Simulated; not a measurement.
# AlN (F-43m): a band-gap study from PBE to G0W0 at the band limit, part 3 of 3

Aim: a best estimate of the quasiparticle gap of AlN (F-43m), with each correction and its cost laid out.

Density functionals, hybrids, G0W0, plane waves, PAW. Known limits of the many-body steps: not at the basis limit; coarse k mesh.

So far. Step 12 (G0W0@PBE, 4×4×4 mesh, 62 empty bands, screening to 120 …): Against the run with 6×6×6 mesh, 62 empty bands, screening to 120 eV, PAW set soft_1 files, the gap moves by −0.06 eV, while the start moved by −0.02 eV. Step 13 (G0W0@HSE06, 6×6×6 mesh, 62 empty bands, screening to …): Against the run with 6×6×6 mesh, 62 empty bands, screening to 120 eV, PAW set soft_1 files on PBE, the gap moves by +0.62 eV, while the start moved by +1.23 eV.

In doubt: masses and optical values from hybrid runs of this build are listed as unsure (steps 13, 16), which bears on the screening that GW takes from such a start.

### Step 14. G0W0@PBE, 6×6×6 mesh, 62 empty bands, screening to 120 eV, plasmon pole, PAW set soft_1 files

A plasmon pole stands in for the full frequency dependence of the screening; this run shows what that costs in accuracy.

This step: G0W0 on PBE, plane waves, PAW; PAW set soft_1.

Contents of input.yaml:

```yaml
crystal:
  lattice:
    - [0.0, 2.1839935596, 2.1839935596]
    - [2.1839935596, 0.0, 2.1839935596]
    - [2.1839935596, 2.1839935596, 0.0]
  atoms:
    - { symbol: Al, position: [0.0, 0.0, 0.0] }
    - { symbol: "N", position: [0.75, 0.75, 0.75] }
kpoints:
  mp_grid: { grid: [6, 6, 6] }
hamiltonian:
  xc: pbe
  pseudopotentials: { kind: paw, paw: { folder: soft_1 } }
scf:
  occupations: { method: fixed }
gw:
  n_empty_bands: 62
  ecut_chi: 120
  qp_bands: [v2, c2]
  qp_kpoints: band_edges
  screening: { model: godby_needs }
```

The run is started by

```
$ dft run input.yaml --threads 3 --pin off --max-ram 92160MiB --backend cuda --events-out ev --progress --plain --runs-dir out --devices 1 --max-vram 13GiB
```

Numbers of over 12 decimals in the logs are rounded to 6 here.

What it wrote:

```text
GPUs: using 1 of 1 available (devices: 1).
[...]
GPU FFT provider: cuFFT
GPU libraries: cuBLAS 13.8.2, cuFFT 12.4.0, cuSOLVER 12.3.4
Crystal: 2 atoms, lattice volume = 20.835 Å³
Basis set: ecut = 420 eV, 411 PW (Γ)
Bands: 8, of which v1, the nominal top of the filled ones, is band 4 counted from 1 (3 counted from 0)
Symmetry: 24 space group operations
[...]
k-points: 16 of 216 (time reversal used)
[...]
1     6     18.6294    -6.9105    -5.1415   -13.1362  0.8155    19.7217    19.7136  root
[...]
12     3      5.1996   -21.2109     3.6769   -16.5476  0.7852     4.2063     4.2132  root
    12     4      5.1996   -21.2109     3.6769   -16.5476  0.7852     4.2063     4.2132  root
    12     5     10.2882    -5.8665    -3.8136   -10.1533  0.8363    10.7625    10.7614  root
    12     6     15.5843    -6.0620    -4.4425   -11.3011  0.8386    16.3843    16.3809  root
[key lines of the parts left out:]
SCF converged after 7 iterations
Free energy (F): -924.207667 eV
Fermi energy:    6.965493 eV
```

Elapsed: 12 s, on 1 × NVIDIA H100 80GB HBM3 (shared by 6 runs) with 3 threads of AMD EPYC 7R13 (Zen 3), shared host; peak memory 0.95 GiB; 11 s of CPU time.

This step gave:

| Item | Value |
| --- | --- |
| bands summed | 66 |
| plasmon-pole fit frequency | 23.01 eV |
| RPA ε∞ on this mesh (eigenvalues) | 4.407, 4.407, 4.407 |
| plane waves in the screening matrix | 59 |
| G0W0 gap on the mesh | 4.527 eV |
| k of the valence top | 0, 0, 0 |
| k of the conduction bottom | 0, -0.5, -0.5 |
| starting gap on the mesh | 3.323 eV |
| least direct G0W0 gap on the computed points | 5.726 eV |

Against the run with 6×6×6 mesh, 62 empty bands, screening to 120 eV, PAW set soft_1 files, the gap moves by −0.05 eV.

### Step 15. G0W0@PBE, 6×6×6 mesh, 62 empty bands, screening to 120 eV, hard PAW files

Other atomic data (hard PAW) test the pseudisation: the cutoff goes from 420 to 900 eV and the valence electrons from 8 to 16, which opens shells that were frozen.

This step: G0W0 on PBE, plane waves, PAW.

input.yaml, the sections that differ from step 14:

```yaml
hamiltonian:
  xc: pbe
  pseudopotentials: { kind: paw, source: dft }
gw:
  n_empty_bands: 62
  ecut_chi: 120
  qp_bands: [v2, c2]
  qp_kpoints: band_edges
  screening: { model: contour_deformation }
# crystal, kpoints, scf: as in step 14
```

What it wrote:

```text
GPUs: using 1 of 1 available (devices: 1).
[...]
GPU FFT provider: cuFFT
GPU libraries: cuBLAS 13.8.2, cuFFT 12.4.0, cuSOLVER 12.3.4
Crystal: 2 atoms, lattice volume = 20.835 Å³
Basis set: ecut = 900 eV, 1243 PW (Γ)
Bands: 12, of which v1, the nominal top of the filled ones, is band 8 counted from 1 (7 counted from 0)
Symmetry: 24 space group operations
[...]
k-points: 16 of 216 (time reversal used)
[...]
1    10     20.2504    -6.9004    -5.2957   -13.1354  0.7992    21.1999    21.1898  root
[...]
12     7      6.8308   -21.2498     3.6319   -16.5907  0.7721     5.7903     5.8036  root
    12     8      6.8308   -21.2498     3.6319   -16.5907  0.7721     5.7903     5.8036  root
    12     9     11.9222    -5.8777    -3.8821   -10.1846  0.8323    12.3482    12.3470  root
    12    10     17.2179    -5.9937    -4.5601   -11.2689  0.8334    17.9371    17.9330  root
[key lines of the parts left out:]
SCF converged after 7 iterations
Free energy (F): -2817.779021 eV
Fermi energy:    8.605123 eV
```

It took 11 s on 1 × NVIDIA H100 80GB HBM3 (shared by 6 runs) with 3 threads; peak memory 1 GiB.

Numbers from this step:

```yaml
bands_summed: 70
rpa_eps_infinity_on_this_mesh_eigenvalues: 4.442, 4.442, 4.442
plane_waves_in_the_screening_matrix: 59
g0w0_gap_on_the_mesh: 4.544 eV
k_of_the_valence_top: 0, 0, 0
k_of_the_conduction_bottom: 0, -0.5, -0.5
starting_gap_on_the_mesh: 3.317 eV
least_direct_g0w0_gap_on_the_computed_points: 5.725 eV
```

Against the run with 6×6×6 mesh, 62 empty bands, screening to 120 eV, PAW set soft_1 files, the gap moves by −0.04 eV.

### Step 16. G0W0@PBE0, 6×6×6 mesh, 62 empty bands, screening to 120 eV, PAW set soft_1 files

This step: G0W0 on PBE0, plane waves, PAW; PAW set soft_1.

input.yaml: that of step 15 with these lines changed.

```diff
@@ -11,4 +11,4 @@
 hamiltonian:
-  xc: pbe
-  pseudopotentials: { kind: paw, source: dft }
+  xc: pbe0
+  pseudopotentials: { kind: paw, paw: { folder: soft_1 } }
 scf:
```

What it wrote:

```text
GPUs: using 1 of 1 available (devices: 1).
[...]
GPU FFT provider: cuFFT
GPU libraries: cuBLAS 13.8.2, cuFFT 12.4.0, cuSOLVER 12.3.4
Crystal: 2 atoms, lattice volume = 20.835 Å³
Basis set: ecut = 420 eV, 411 PW (Γ)
Bands: 8, of which v1, the nominal top of the filled ones, is band 4 counted from 1 (3 counted from 0)
Symmetry: 24 space group operations
[...]
k-points: 16 of 216 (time reversal used)
[...]
1     5     13.4445    -9.6329    -3.8047   -13.8443  0.8390    13.8520    13.8511  root
     1     6     19.8010    -6.7583    -4.6642   -11.8117  0.8337    20.1916    20.1903  root
[...]
12     3      3.7101   -21.2350     3.1153   -18.0122  0.8100     3.6026     3.6027  root
    12     4      3.7101   -21.2350     3.1153   -18.0122  0.8100     3.6026     3.6027  root
    12     5     10.9353    -5.6395    -3.6084    -9.3827  0.8597    11.0702    11.0701  root
    12     6     16.4942    -5.9374    -4.0844   -10.3049  0.8603    16.7776    16.7771  root
[key lines of the parts left out:]
Free energy (F): -924.901451 eV
Fermi energy:    5.646226 eV
```

Wall time 19 s (1 × NVIDIA H100 80GB HBM3 (shared by 6 runs) with 3 threads); peak memory 1.2 GiB.

Numbers from this step:

* bands summed: 66
* RPA ε∞ on this mesh (eigenvalues): 3.493, 3.493, 3.493
* plane waves in the screening matrix: 59
* G0W0 gap on the mesh: 5.397 eV
* k of the valence top: 0, 0, 0
* k of the conduction bottom: 0, -0.5, -0.5
* starting gap on the mesh: 5.289 eV
* least direct G0W0 gap on the computed points: 6.633 eV

Against the run with 6×6×6 mesh, 62 empty bands, screening to 120 eV, PAW set soft_1 files on HSE06, the gap moves by +0.20 eV, while the start moved by +0.74 eV.

### Step 17. The ladder

Times are wall times on 1 × NVIDIA H100 80GB HBM3 (shared by 6 runs) with 3 threads of AMD EPYC 7R13 (Zen 3), shared host, good to a factor of about two. G0W0 rows are gaps on the mesh, lowered by the amount that the mesh misses the start's edges, a rough step that assumes the same correction there.

```tsv
level	gap (eV)	least direct gap (eV)	time
PBE	3.32	4.19	7.9 s
LDA	3.24	4.23	8.6 s
r2SCAN	3.93	4.85	12 s
HSE06	4.55	5.56	16 s
PBE0	5.29	6.29	20 s
DDH-PBE0	5.04	6.02	15 s
G0W0@PBE (21 empty bands)	4.28	-	12 s
G0W0@PBE (62 empty bands)	4.58	-	10 s
G0W0@PBE (133 empty bands)	4.78	-	20 s
G0W0@PBE (62 empty bands, 4×4×4)	4.52	-	9 s
G0W0@HSE06 (62 empty bands)	5.20	-	22 s
G0W0@PBE (62 empty bands, plasmon pole)	4.53	-	12 s
G0W0@PBE (62 empty bands, hard PAW)	4.54	-	11 s
G0W0@PBE0 (62 empty bands)	5.40	-	19 s
```

### Step 18. Adding up the best estimate

```tsv
term	eV	running total (eV)
G0W0 on the mesh, top rung	4.777	4.777
to the limit, by a line in one over the bands through the two top rungs	+0.184	4.961
```

Changes that are not added in, each against a run with equal bands and cutoff:

```tsv
change	eV
the coarser 4×4×4 mesh (change of the correction alone)	−0.04
start HSE06	+0.62
plasmon pole in place of full frequency	−0.05
hard PAW files	−0.04
start PBE0	+0.82
```

### Step 19. Summary of results

| Item | Value |
| --- | --- |
| PBE gap | 3.32 eV, indirect |
| HSE06 | 4.55 eV |
| PBE0 | 5.29 eV |
| DDH-PBE0 | 5.04 eV |
| G0W0, top rung on the mesh | 4.78 eV |
| best estimate, G0W0@PBE | 4.96 eV |
| GW settings of the top rung | 6×6×6 mesh, 133 empty bands, screening to 200 eV, PAW set soft_1 files |
| known limits | one-shot GW, static lattice |

The best estimate for G0W0@PBE is 4.96 eV, indirect by PBE, against 3.32 eV at the start. The pair of rungs below gives a limit −0.20 eV away. Of the changes left open the largest, +0.82 eV, comes from starting at PBE0. Among the functionals DDH-PBE0 comes nearest: +0.07 eV from the estimate. That ranking leans on the start chosen for G0W0. The RPA ε∞ on the GW mesh averages 4.4 against 4.6 from perturbation theory, which takes a denser mesh of its own and holds the xc response as well. All runs took 3.5 min, 55 % of it in G0W0.

[Paths, hosts, dates, memory and timing lines, banners, echoed tables and standing remarks are left out of the program output.]

[Logs are printed without paths, hosts, clocks, repeated set-up lines and the standing remarks that a program may print on its own settings, such as how far it seeks lower states.]

[Runs of the session that timed out or met a known fault of the program may be left out.]

[Cells called generated may have been cut or substituted from an entry of the Crystallography Open Database or the Materials Project.]

[Hosts, paths, dates, database ids (printed as entryN), source tags and the programs' standing remarks are cut or masked in the printed files.]
